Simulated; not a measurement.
# Angle-resolved view of trilayer T-PbI2, part 2 of 2

How far below the vacuum do the levels of trilayer T-PbI2 lie, and where along the normal do they sit?

DFT, PBEsol, plane-wave PAW, default files, scalar-relativistic (the session's first sound run).

So far, ionisation potential, upper face (eV): step 3 (relaxation) 6.09.

## Step 4: Layer-resolved bands, DOS and potential (continued)

How the area divides among the shells (%):

| shell | 21.2 eV | 40.8 eV | 1486.7 eV | 5414.7 eV | 5950 eV |
| --- | --- | --- | --- | --- | --- |
| I 5s | 0.0 | 0.4 | 7.5 | 11.0 | 11.6 |
| I 5p | 91.0 | 4.6 | 16.0 | 16.9 | 17.0 |
| Pb 6s | 2.6 | 0.1 | 2.0 | 3.6 | 3.9 |
| Pb 6p | 6.4 | 0.6 | 0.9 | 1.6 | 1.7 |
| Pb 5d | 0.0 | 94.3 | 73.6 | 66.9 | 65.7 |

Cross sections used, in Mb an electron:

| shell | 21.2 eV | 40.8 eV | 1486.7 eV | 5414.7 eV | 5950 eV |
| --- | --- | --- | --- | --- | --- |
| I 5s | - | 0.050 | 9.6e-4 | 8.5e-5 | 7.1e-5 |
| I 5p | 1.9 | 0.19 | 7.5e-4 | 4.8e-5 | 3.8e-5 |
| Pb 6s | 0.31 | 0.029 | 4.9e-4 | 5.5e-5 | 4.6e-5 |
| Pb 6p | 0.99 | 0.16 | 2.8e-4 | 3.0e-5 | 2.4e-5 |
| Pb 5d | - | 4.5 | 0.0037 | 2.0e-4 | 1.5e-4 |

Regions along c: top from 22.0 to 28.7 Å, middle from 13.6 to 19.1 Å.

States with weight above 0.08 nearest the zero at K of the zone, within the window kept, -7.0 to 5.8 eV (levels that the program groups as degenerate share a row):

| E (eV) | weight, total | weight, top | weight, middle |
| --- | --- | --- | --- |
| -2.85 | 1.00 | 0.09 | 0.54 |
| -2.64 | 2.00 | 0.51 | 0.70 |
| -2.62 | 1.00 | 0.26 | 0.01 |
| -2.40 | 1.00 | 0.19 | 0.39 |
| -1.66 | 2.00 | 0.42 | 0.72 |
| -1.18 | 2.00 | 0.56 | 0.11 |
| -0.77 | 2.00 | 0.27 | 0.84 |
| -0.76 | 1.00 | 0.17 | 0.44 |
| -0.39 | 1.00 | 0.29 | 0.02 |
| -0.06 | 1.00 | 0.14 | 0.46 |

States with weight above 0.08 nearest the zero at Γ of the zone, within the window kept, -7.0 to 5.8 eV (levels that the program groups as degenerate share a row):

| E (eV) | weight, total | weight, top | weight, middle |
| --- | --- | --- | --- |
| -1.31 | 2.00 | 0.08 | 1.18 |
| -1.23 | 2.00 | 0.24 | 0.37 |
| -1.10 | 2.00 | 0.46 | 0.59 |
| -1.04 | 1.00 | 0.39 | 0.12 |
| -0.99 | 2.00 | 0.61 | 0.73 |
| -0.92 | 1.00 | 0.39 | 0.13 |
| -0.87 | 2.00 | 0.59 | 0.14 |
| -0.81 | 2.00 | 0.28 | 0.79 |
| -0.29 | 1.00 | 0.17 | 0.27 |
| 0.00 | 1.00 | 0.11 | 0.45 |

States with weight above 0.08 nearest the zero at M of the zone, within the window kept, -7.0 to 5.8 eV (levels that the program groups as degenerate share a row):

| E (eV) | weight, total | weight, top | weight, middle |
| --- | --- | --- | --- |
| -1.86 | 1.00 | 0.26 | 0.30 |
| -1.64 | 1.00 | 0.18 | 0.39 |
| -1.31 | 1.00 | 0.27 | 0.29 |
| -1.24 | 1.00 | 0.18 | 0.47 |
| -1.15 | 1.00 | 0.28 | 0.05 |
| -0.99 | 1.00 | 0.27 | 0.03 |
| -0.80 | 1.00 | 0.13 | 0.44 |
| -0.78 | 1.00 | 0.28 | 0.09 |
| -0.65 | 1.00 | 0.14 | 0.44 |
| -0.39 | 1.00 | 0.14 | 0.45 |

The largest force component on a free atom is 0.063 eV/Å. The relaxation held a dispersion term that this run leaves out, so the two needn't agree; the term doesn't enter the levels.

## Step 5: With spin–orbit coupling

This step: DFT, PBEsol, plane-wave PAW, default files, with spin-orbit coupling.

Spin–orbit coupling splits and shifts levels of heavy atoms, so the bands are solved again with spinors.

input.yaml reads:

```yaml
crystal:
  lattice:
    - [4.5549999999, 0.0, 0.0]
    - [-2.2774999999, 3.9447457141, 0.0]
    - [0.0, 0.0, 32.65181]
  atoms:
    - { symbol: I, position: [0.3333333333, 0.6666666667, 0.7574896754] }
    - { symbol: Pb, position: [0.0, 0.0, 0.7012750448] }
    - { symbol: I, position: [0.6666666667, 0.3333333333, 0.6453205109] }
    - { symbol: I, position: [0.3333333333, 0.6666666667, 0.5558178484] }
    - { symbol: Pb, position: [0.0, 0.0, 0.5] }
    - { symbol: I, position: [0.6666666667, 0.3333333333, 0.4441821516] }
    - { symbol: I, position: [0.3333333333, 0.6666666667, 0.3546794891] }
    - { symbol: Pb, position: [0.0, 0.0, 0.2987249552] }
    - { symbol: I, position: [0.6666666667, 0.3333333333, 0.2425103246] }
kpoints:
  mp_grid: { grid: [6, 6, 1] }
  band_path:
    path:
      - [0.3333333333333, 0.3333333333333, 0.0]
      - [0.0, 0.0, 0.0]
      - [0.5, 0.0, 0.0]
      - [0.3333333333333, 0.3333333333333, 0.0]
    npoints: 20
scf:
  occupations: { method: fermi_dirac, width: 0.02 }
  n_extra_bands: 38
hamiltonian:
  xc: pbesol
  pseudopotentials: { kind: paw_fr }
output:
  forces: true
  write_potential: true
  volumetric_format: []
  fatbands: true
magnetization:
  noncollinear: true
  spin_orbit: true
```

Launch:

```bash
> dft run input.yaml --threads 4 --pin off --max-ram 12288MiB --backend cpu --events-out ev --progress --plain --runs-dir out
```

It took 23 min on 4 threads of Arm Neoverse V1, shared host; peak memory 8.9 GiB.

This step gave:

```yaml
free_energy: -79994.6116 eV
fermi_energy: 1.892 eV
gap_on_the_k_mesh: 1.315 eV
gap_on_the_path: 1.315 eV
least_direct_gap_on_the_path: 1.315 eV
valence_top_on_path: 0 eV
ionisation_potential_upper_face: 5.897 eV
upper_vacuum_level_less_the_lowest_empty_level_kohn_sham_affinity: 4.582 eV
ionisation_potential_lower_face: 5.897 eV
```

Electronic bands along the path, in eV, zero at the valence-band maximum; v1 is the highest filled band, c1 the lowest empty one:

| point | v4 | v3 | v2 | v1 | c1 | c2 | c3 | c4 |
| --- | --- | --- | --- | --- | --- | --- | --- | --- |
| K | -0.47 | -0.47 | -0.13 | -0.13 | 2.61 | 2.61 | 3.02 | 3.02 |
| halfway | -0.35 | -0.35 | -0.32 | -0.32 | 2.40 | 2.40 | 2.44 | 2.44 |
| Γ | -0.26 | -0.26 | 0.00 | 0.00 | 1.31 | 1.31 | 1.42 | 1.42 |
| halfway | -0.38 | -0.38 | -0.14 | -0.14 | 2.01 | 2.01 | 2.24 | 2.24 |
| M | -0.66 | -0.66 | -0.38 | -0.38 | 2.30 | 2.30 | 2.48 | 2.48 |
| halfway | -0.47 | -0.47 | -0.38 | -0.38 | 2.63 | 2.63 | 2.76 | 2.76 |
| K | -0.47 | -0.47 | -0.13 | -0.13 | 2.61 | 2.61 | 3.02 | 3.02 |

The two runs compared:

| quantity | this run | base run | difference |
| --- | --- | --- | --- |
| ionisation potential, upper face (eV) | 5.8967 | 6.091 | -0.194 |
| upper vacuum level less the lowest empty level (Kohn–Sham affinity) (eV) | 4.5821 | 4.0176 | 0.564 |
| gap on the k-mesh (eV) | 1.3147 | 2.0733 | -0.759 |

One result that differs is the gap on the k-mesh, 1.31 eV against 2.07 eV.

## Step 6: Outcome

```
ionisation potential          : 6.09 eV
electron affinity (Kohn–Sham) : 4.02 eV
```

**Reading.** The valence top of trilayer T-PbI2 lies 6.09 eV below the vacuum and the lowest empty level 4.02 eV without spin–orbit coupling (5.90 and 4.58 eV with it). The gap on the path is direct at Γ; with spin–orbit coupling it is direct at Γ, 1.31 eV. At 21.2 eV the valence spectrum has its highest listed peaks within 10.1 eV at 1.3 eV (I 5p) and 2.2 eV (I 5p). At 1486.7 eV the valence spectrum has its highest listed peaks within 13 eV at 1.2 eV (I 5p), 2.2 eV (I 5p), 7.4 eV (Pb 6s) and 11.6 eV (I 5s), and the deeper Pb 5d line at 16.1 eV is higher still (without the spin–orbit splitting that a measurement shows). The shell named is the one with most of the intensity, cross sections included, not always the one with most states there. With spin-orbit coupling on, the ionisation potential moves from 6.09 to 5.90 eV. Semilocal functionals put filled localised shells such as Pb 5d too near the top of the filled states. The affinity uses the Kohn–Sham gap, which is too small, so the true affinity is lower and the true ionisation potential usually higher.

[Logs are printed without paths, hosts, clocks, repeated set-up lines and the standing remarks that a program may print on its own settings, such as how far it seeks lower states.]

[Hosts, paths, dates, database ids (printed as entryN), source tags and the programs' standing remarks are cut or masked in the printed files.]

[Maps of the electrostatic potential energy from the program leave out the sawtooth potential of an applied field or a dipole correction, so their vacuum need not be flat; work functions include it.]
